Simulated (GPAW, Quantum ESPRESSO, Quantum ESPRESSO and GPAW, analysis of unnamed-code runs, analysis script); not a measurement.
# Do two programs agree on V_O in Al2O3 (R-3c)? (Quantum ESPRESSO and GPAW)

How far apart do two plane-wave programs put the levels and formation energies of V_O in Al2O3 (R-3c)? Both take a cell of 80 host atoms with 1 O taken out.

Calculated with Quantum ESPRESSO and GPAW; two programs on one cell.

## 1. The structure

The cell holds 79 atoms: 32 Al and 47 O. Its edges and angles: a = 10.292 Å, b = 10.292 Å, c = 10.292 Å, α = 55.4°, β = 55.4°, γ = 55.4°. It derives from Al2O3 (space group R-3c). Nearest the centre at fractional (0.625, 0.278, 0.472): Al2 at 1.86 Å, Al41 at 1.86 Å, Al52 at 1.98 Å, Al53 at 1.98 Å, O79 at 2.53 Å, O16 at 2.53 Å, O57 at 2.63 Å, O18 at 2.63 Å.

Structure file:

```
CELL_PARAMETERS angstrom
4.77998 2.75972 8.68628
-4.77998 2.75972 8.68628
0.00000 -5.51945 8.68628
ATOMIC_POSITIONS crystal
Al 0.32395 0.32395 0.32395
Al 0.42605 0.42605 0.42605
Al 0.07395 0.07395 0.07395
Al 0.17605 0.17605 0.17605
O 0.22208 0.02792 0.37500
O 0.47208 0.12500 0.27792
O 0.02792 0.37500 0.22208
O 0.37500 0.22208 0.02792
O 0.12500 0.27792 0.47208
O 0.27792 0.47208 0.12500
Al 0.32395 0.32395 0.82395
Al 0.42605 0.42605 0.92605
Al 0.07395 0.07395 0.57395
Al 0.17605 0.17605 0.67605
O 0.22208 0.02792 0.87500
O 0.47208 0.12500 0.77792
O 0.02792 0.37500 0.72208
O 0.37500 0.22208 0.52792
O 0.12500 0.27792 0.97208
O 0.27792 0.47208 0.62500
Al 0.32395 0.82395 0.32395
Al 0.42605 0.92605 0.42605
Al 0.07395 0.57395 0.07395
Al 0.17605 0.67605 0.17605
O 0.22208 0.52792 0.37500
O 0.47208 0.62500 0.27792
O 0.02792 0.87500 0.22208
O 0.37500 0.72208 0.02792
O 0.12500 0.77792 0.47208
O 0.27792 0.97208 0.12500
Al 0.32395 0.82395 0.82395
Al 0.42605 0.92605 0.92605
Al 0.07395 0.57395 0.57395
Al 0.17605 0.67605 0.67605
O 0.22208 0.52792 0.87500
O 0.47208 0.62500 0.77792
O 0.02792 0.87500 0.72208
O 0.37500 0.72208 0.52792
O 0.12500 0.77792 0.97208
O 0.27792 0.97208 0.62500
Al 0.82395 0.32395 0.32395
Al 0.92605 0.42605 0.42605
Al 0.57395 0.07395 0.07395
Al 0.67605 0.17605 0.17605
O 0.72208 0.02792 0.37500
O 0.97208 0.12500 0.27792
O 0.52792 0.37500 0.22208
O 0.87500 0.22208 0.02792
O 0.77792 0.47208 0.12500
Al 0.82395 0.32395 0.82395
Al 0.92605 0.42605 0.92605
Al 0.57395 0.07395 0.57395
Al 0.67605 0.17605 0.67605
O 0.72208 0.02792 0.87500
O 0.97208 0.12500 0.77792
O 0.52792 0.37500 0.72208
O 0.87500 0.22208 0.52792
O 0.62500 0.27792 0.97208
O 0.77792 0.47208 0.62500
Al 0.82395 0.82395 0.32395
Al 0.92605 0.92605 0.42605
Al 0.57395 0.57395 0.07395
Al 0.67605 0.67605 0.17605
O 0.72208 0.52792 0.37500
O 0.97208 0.62500 0.27792
O 0.52792 0.87500 0.22208
O 0.87500 0.72208 0.02792
O 0.62500 0.77792 0.47208
O 0.77792 0.97208 0.12500
Al 0.82395 0.82395 0.82395
Al 0.92605 0.92605 0.92605
Al 0.57395 0.57395 0.57395
Al 0.67605 0.67605 0.67605
O 0.72208 0.52792 0.87500
O 0.97208 0.62500 0.77792
O 0.52792 0.87500 0.72208
O 0.87500 0.72208 0.52792
O 0.62500 0.77792 0.97208
O 0.77792 0.97208 0.62500
```

The host's dielectric constants go in as inputs: (3.30, 3.30, 3.26) along x, y and z for the electrons alone, (9.71, 9.71, 11.85) along x, y and z with the ions, from a response run on this crystal (DFPT, PBEsol, ph.x of Quantum ESPRESSO) at that run's own cell.

The cell's shortest repeat is 9.6 Å.

## 2. Quantum ESPRESSO: the charge states

Each charge needs its own total energy at its own relaxed structure. The first state starts from small random displacements of the atoms near the defect, and the others from the structure of a charge already relaxed. A uniform background keeps charged cells neutral.

Method: Quantum ESPRESSO plane-wave DFT, PBEsol, GBRV 1.5 PBEsol potentials. One state in full; the table below says how the others differ.

The input, pw.in:

```
&CONTROL
  calculation = 'relax'
  prefix = 'pwscf'
  outdir = './tmp'
  pseudo_dir = './pseudo'
  tprnfor = .true.
  disk_io = 'low'
  nstep = 70
  forc_conv_thr = 0.00097
  etot_conv_thr = 0.0001
/
&SYSTEM
  ibrav = 0
  nat = 79
  ntyp = 2
  ecutwfc = 40
  ecutrho = 324
  nbnd = 192
  occupations = 'fixed'
  tot_charge = 2
  nosym = .true.
/
&ELECTRONS
  conv_thr = 8d-08
  electron_maxstep = 100
  mixing_beta = 0.5
/
&IONS
  ion_dynamics = 'bfgs'
/
ATOMIC_SPECIES
Al    26.9815 al_pbesol_v1.uspp.F.UPF
O     15.9990 o_pbesol_v1.2.uspp.F.UPF
CELL_PARAMETERS angstrom
   4.7799813494    2.7597235716    8.6862846280
  -4.7799813494    2.7597235716    8.6862846280
   0.0000000000   -5.5194471434    8.6862846280
ATOMIC_POSITIONS crystal
Al     0.3239524844    0.3239524844    0.3239524844
Al     0.4297993924    0.4199595917    0.4269269415
[... 13 atom lines left out ...]
O      0.4730080204    0.1205751157    0.7764757754
[... 1 atom line left out ...]
O      0.3778385961    0.2249546780    0.5275956929
[... 22 atom lines left out ...]
Al     0.8265810417    0.3183073311    0.3278219960
[... 3 atom lines left out ...]
O      0.7217301968    0.0294872952    0.3696034805
[... 1 atom line left out ...]
O      0.5289455843    0.3801107858    0.2169621663
[... 4 atom lines left out ...]
Al     0.5771329907    0.0712328676    0.5696909200
Al     0.6801764817    0.1733852155    0.6716551706
[... 2 atom lines left out ...]
O      0.5245456948    0.3718520384    0.7277799002
O      0.8735750632    0.2173705527    0.5294233833
[... 6 atom lines left out ...]
O      0.7225092236    0.5259352098    0.3804917258
[... 14 atom lines left out ...]
O      0.7734766039    0.9710879276    0.6253686035
K_POINTS crystal
1
0.25 0.25 0.25 1.0
```

The input, pp_potential.in:

```
&INPUTPP
  prefix = 'pwscf'
  outdir = './tmp'
  filplot = 'potential.dat'
  plot_num = 11
/
&PLOT
  nfile = 1
  filepp(1) = 'potential.dat'
  iflag = 3
  output_format = 6
  fileout = 'potential.cube'
/
```

Command:

```
> OMP_NUM_THREADS=1 mpirun -n 4 pw.x -in pw.in > pw.out
> OMP_NUM_THREADS=1 mpirun -n 4 pp.x -in pp_potential.in > pp_potential.out
```

The log of the run:

```text
[shortened: banners, details of potentials and solvers, and blank lines are left out]
     one sub-group per band group will be used
     scalapack distributed-memory algorithm (size of sub-group:  2*  2 procs)
     bravais-lattice index     =            0
     lattice parameter (alat)  =      19.4482  a.u.
     unit-cell volume          =    4639.5269 (a.u.)^3
     number of atoms/cell      =           79
     number of atomic types    =            2
     number of electrons       =       376.00
     number of Kohn-Sham states=          192
     kinetic-energy cutoff     =      40.0000  Ry
     charge density cutoff     =     324.0000  Ry
     scf convergence threshold =      8.0E-08
     mixing beta               =       0.5000
     number of iterations used =            8  plain     mixing
     energy convergence thresh.=      1.0E-04
     force convergence thresh. =      9.7E-04
     Exchange-correlation= SLA  PW   PSX  PSC
                           (   1   4  10   8   0   0   0)
[...]
total energy              =   -1740.18072829 Ry
     estimated scf accuracy    <          2.4E-09 Ry
     iteration #  6     ecut=    40.00 Ry     beta= 0.50
[...]
k = 0.0000 0.0000 0.2962 ( 19818 PWs)   bands (ev):
   -11.6725 -11.1706 -10.8157 -10.7439 -10.6658 -10.6458 -10.5958 -10.5844
[...]
highest occupied, lowest unoccupied level (ev):     7.2991   11.0007
!    total energy              =   -1740.18072829 Ry
     estimated scf accuracy    <          1.3E-10 Ry
[...]
convergence has been achieved in   6 iterations
     Forces acting on atoms (cartesian axes, Ry/au):
     atom    1 type  1   force =    -0.00002755   -0.00000816   -0.00017864
[...]
Total force =     0.003558     Total SCF correction =     0.000028
[...]
bfgs converged in  14 scf cycles and  13 bfgs steps
[...]
End of BFGS Geometry Optimization
     Final energy             =   -1740.1807282935 Ry
[...]
ATOMIC_POSITIONS (crystal)
Al               0.3217760404        0.3213242334        0.3209977462
[...]
JOB DONE.
```

Wall time 16 min (4 MPI ranks of Arm Neoverse V1, shared host); peak memory 2.4 GiB; 63 min of CPU time.

The runs, on 4 MPI ranks of Arm Neoverse V1, shared host:

```csv
charge,moment held (μB),k-points,occupations,outcome,force calls,largest force component (eV/Å),time
+2,no spin,"one point at (¼, ¼, ¼)",fixed,converged,14,0.016,16 min
0,no spin,"one point at (¼, ¼, ¼)",fixed,converged,14,0.020,15 min
−1,1,"one point at (¼, ¼, ¼)",fixed,converged,6,0.015,13 min
+1,1,"one point at (¼, ¼, ¼)",fixed,converged,12,0.022,27 min
```

## 3. GPAW: the charge states

Each charge needs its own total energy at its own relaxed structure. GPAW starts from the structures that Quantum ESPRESSO relaxed in the same cell. A uniform background keeps charged cells neutral.

Method: GPAW plane-wave PAW DFT, PBEsol. One state in full; the table below says how the others differ.

The input, run.py:

```python
import numpy as np
from ase.io import read, write
from ase.parallel import parprint, world
from gpaw import GPAW, PW
from gpaw import setup_paths
from ase.optimize import BFGS

setup_paths.insert(0, '.')
atoms = read('POSCAR')
calc = GPAW(mode=PW(550),
            xc='PBEsol',
            kpts=[[0.25, 0.25, 0.25]],
            charge=2,
            occupations={'name': 'fermi-dirac', 'width': 0.001},
            nbands=196,
            convergence={'density': 1e-05, 'forces': 0.001},
            maxiter=150,
            symmetry='off',
            txt='gpaw.txt')
atoms.calc = calc
opt = BFGS(atoms, trajectory='relax.traj', logfile='-')
done = opt.run(fmax=0.025, steps=80)
parprint('Converged:', done)
energy = atoms.get_potential_energy()
forces = atoms.get_forces()
parprint(f'Energy: {energy:.6f} eV, largest force {np.linalg.norm(forces, axis=1).max():.4f} eV/A')
calc.write('gs.gpw')
write('final.xyz', atoms)
for s in range(calc.get_number_of_spins()):
    parprint('Levels (eV), spin', s, calc.get_eigenvalues(kpt=0, spin=s)[-16:].round(3))
field = calc.get_electrostatic_potential()
if world.rank == 0:
    np.save('potential.npy', field)
field = calc.get_pseudo_density()
if world.rank == 0:
    np.save('density.npy', field)
```

The input, POSCAR:

```
Al O  Al O  Al O  Al O  Al O  Al O  Al O  Al O 
 1.0000000000000000
     4.7799813493931840    2.7597235716810609    8.6862846279751231
    -4.7799813493931840    2.7597235716810609    8.6862846279751231
     0.0000000000000000   -5.5194471433621226    8.6862846279751231
 Al  O   Al  O   Al  O   Al  O   Al  O   Al  O   Al  O   Al  O  
   4   6   4   6   4   6   4   6   4   5   4   6   4   6   4   6
Direct
  0.3217760404003201  0.3213242333777517  0.3209977461562710
  0.3961161757374551  0.4464692211442843  0.4180787923032929
[... 13 atom lines left out ...]
  0.4789669849633724  0.1299381962254846  0.7643014770710821
[... 1 atom line left out ...]
  0.3795052720333890  0.2253893862331377  0.5265629741198138
[... 22 atom lines left out ...]
  0.8543561831477131  0.3315862261941081  0.3032142760808288
[... 3 atom lines left out ...]
  0.7175008544423152  0.0373267712858337  0.3779839262817401
[... 1 atom line left out ...]
  0.5274133340875117  0.3757176824320694  0.2284571327521676
[... 4 atom lines left out ...]
  0.5674544308525872  0.0555287465111703  0.5845056224596309
  0.6829695028523717  0.1651497583334378  0.6941438399449443
[... 2 atom lines left out ...]
  0.5330343349004415  0.3716802107395373  0.7122247780489196
  0.8708691791810450  0.2232048332127351  0.5242482759343243
[... 6 atom lines left out ...]
  0.7231005118984151  0.5212919378182825  0.3739168081883689
[... 14 atom lines left out ...]
  0.7714919010680725  0.9853672395650763  0.6197227237146850
```

Command:

```
> gpaw-setup -f PBEsol Al O
> OMP_NUM_THREADS=1 mpirun -n 4 gpaw python run.py > stdout
```

The log of the run:

```text
[shortened: banners, details of potentials and solvers, and blank lines are left out]
Input parameters:
  mode=PW(ecut=550.0),
  charge=2,
  convergence={'density': 1e-05, 'forces': 0.001},
  kpts=KPoints(kpts=array([[0.25, 0.25, 0.25]])),
  maxiter=150,
  nbands=196,
  occupations=Occupations(name='fermi-dirac', width=0.001),
  symmetry=Symmetry(point_group=False, time_reversal=False),
  xc=XC(name='PBEsol')
Atoms  # Å, Bohr magnetons
|    | symbol |         x |         y |         z |    initial magnetic moments |
|  0 |     Al |  0.002160 |  0.003049 |  8.374430 | ( 0.0000,  0.0000,  0.0000) |
[...]
Unit cell  # Å
| periodic |         x |         y |        z |   lengths |    angles |
|      yes |  4.779981 |  2.759724 | 8.686285 | 10.291542 | 55.350205 |
|      yes | -4.779981 |  2.759724 | 8.686285 | 10.291542 | 55.350205 |
|      yes |  0.000000 | -5.519447 | 8.686285 | 10.291542 | 55.350204 |
Number of symmetries: 1
[...]
Fermi level: 7.059
[...]
| band index |      eig [eV] | occ [0-2] |
|          0 |       -13.095 |     2.000 |
[...]
Gap: 3.690 eV
[...]
Forces  # eV/Ang
|        x |        y |        z |
| -0.00105 | -0.00240 |  0.03502 |  # Al   0
[...]
SCF iterations
|iter     | |      energy | eigst |  dens |force |
[...]
Converged in 6 steps
[...]
Energy contributions relative to reference atoms: (reference = -306480.533274)
Energy contributions:
  Kinetic:         537.454367
  Coulomb:        -499.426400
  Zero:              4.506126
  External:          0.000000
  Xc:             -674.527216
  Entropy:          -0.000000
[...]
Free energy:    -631.993123
  Extrapolated:   -631.993123
[...]
Fermi level: 7.059
[...]
| band index |      eig [eV] | occ [0-2] |
|          0 |       -13.096 |     2.000 |
[...]
Gap: 3.650 eV
[...]
Forces  # eV/Ang
|        x |        y |        z |
| -0.00401 |  0.00094 |  0.00482 |  # Al   0
[key lines of the parts left out:]
dipole moment: (0.033985, 1.746468, 30.528454)  # |e|*Ang
```

The runs, on 4 MPI ranks of Arm Neoverse V1, shared host:

```csv
charge,moment held (μB),k-points,occupations,outcome,force calls,largest force component (eV/Å)
+2,no spin,"one point at (¼, ¼, ¼)",0.001 eV wide,converged,4,0.019
0,no spin,"one point at (¼, ¼, ¼)",0.001 eV wide,converged,3,0.014
−1,1,"one point at (¼, ¼, ¼)",0.001 eV wide,converged,3,0.011
+1,1,"one point at (¼, ¼, ¼)",0.001 eV wide,converged,3,0.016
```

## 4. Corrections

A charged cell interacts with its periodic copies and the background. The energy of a point charge, screened by the host's static dielectric constant, removes the leading part. The potential at far atoms (Gaussian weight of 0.7 Å), less the host's and less the model's, gives a shift, which enters times the charge. Each program has its own host run, band edges and elemental references.

Quantum ESPRESSO, by state, in eV:

```csv
charge,moment (μB),"energy over the host, electrons at the valence top",point-charge term,shift at far sites,its spread,correction
+2,0,437.641,0.908,-0.204,0.084,0.500
0,0,443.273,0.000,-0.109,0.018,0.000
−1,1,449.548,0.227,-0.030,0.024,0.257
+1,1,440.440,0.227,-0.157,0.036,0.070
```

GPAW, by state, in eV:

```csv
charge,moment (μB),"energy over the host, electrons at the valence top",point-charge term,shift at far sites,its spread,correction
+2,0,6.420,0.908,-0.185,0.086,0.539
0,0,11.967,0.000,-0.089,0.017,0.000
−1,1,18.251,0.227,-0.012,0.024,0.239
+1,1,9.169,0.227,-0.138,0.037,0.090
```

## 5. Side by side

Gap and levels in eV, each from its own valence top; in brackets without the correction:

```csv
program,gap,(+2/+1),(+1/0),(0/−1)
Quantum ESPRESSO,5.988,2.368 (2.798),2.764 (2.833),6.533 (6.276)
GPAW,5.977,2.301 (2.750),2.708 (2.797),6.523 (6.284)
```

Formation energies in eV, Fermi level at the valence top, the exchanged atoms taken from or given to their elements:

```csv
charge,Quantum ESPRESSO,GPAW,difference
+2,1.692,1.728,0.036
+1,4.060,4.028,-0.032
0,6.823,6.736,-0.087
−1,13.356,13.259,-0.097
```

## 6. Outcome

```yaml
difference_in_the_gap: 0.011 eV
largest_difference_in_a_level: 0.067 eV
largest_difference_in_a_formation_energy: 0.097 eV
```

In words: The corrected levels differ by at most 0.067 eV, at (+2/+1), the gaps by 0.011 eV and the formation energies by 0.097 eV. Quantum ESPRESSO gives (+2/+1) at 2.37 and (+1/0) at 2.76 eV above the valence top, in a gap of 5.99 eV (charges −1 to +2 were run). GPAW gives (+2/+1) at 2.30 and (+1/0) at 2.71 eV above the valence top, in a gap of 5.98 eV (charges −1 to +2 were run). From the first structures the second relaxations gained at most 0.003 eV. The remarks that follow take the numbers of Quantum ESPRESSO. Of the steps between neighbouring charges, (0/−1) (6.53 eV) lies outside the gap. Where such a step puts a carrier into a host band, it costs more at these k-points than at the band edge (no band-filling term is applied), and its value means little; where the carrier stays bound, the too small gap or a large relaxation puts the step outside. At charge −1 the highest filled level, taken at these k-points, reaches the height of the host's conduction bottom or passes it, so a bound state there is at best a resonance with the band. The potential shift scatters over the far sites; times the charge that is up to 0.17 eV, a measure of how far the corrections hold. Under Al-rich conditions the lowest formation energy of the charges run is negative for Fermi levels from 0.00 to 1.74 eV. The elemental reference is the O2 molecule, taken at 0 K, with no correction of the binding and no zero-point energy. Core time for the states listed: 4.8 h with Quantum ESPRESSO, the first from displaced ideal sites and the others chained to it, on shared hosts. Agreement tests the programs, not the model: both share the functional, the cell, the sampling and the correction. Keep in mind: one k-point off the zone centre stands for the whole zone; PBEsol makes the gap too small and tends to spread out bound carriers.

[Logs are printed without paths, hosts, clocks, repeated set-up lines and the standing remarks that a program may print on its own settings, such as how far it seeks lower states.]

[Hosts, paths, dates, database ids (printed as entryN), source tags and the programs' standing remarks are cut or masked in the printed files.]

[Where a table of states has a column of steps, it counts the stored structures, which are thinned; the runs took as many ionic steps or more.]

[For some hosts the program warned that the k-mesh of the response run may be too coarse for force constants and the static dielectric constant; such warnings are not shown here.]

[This study's Quantum ESPRESSO runs used version 7.5.]
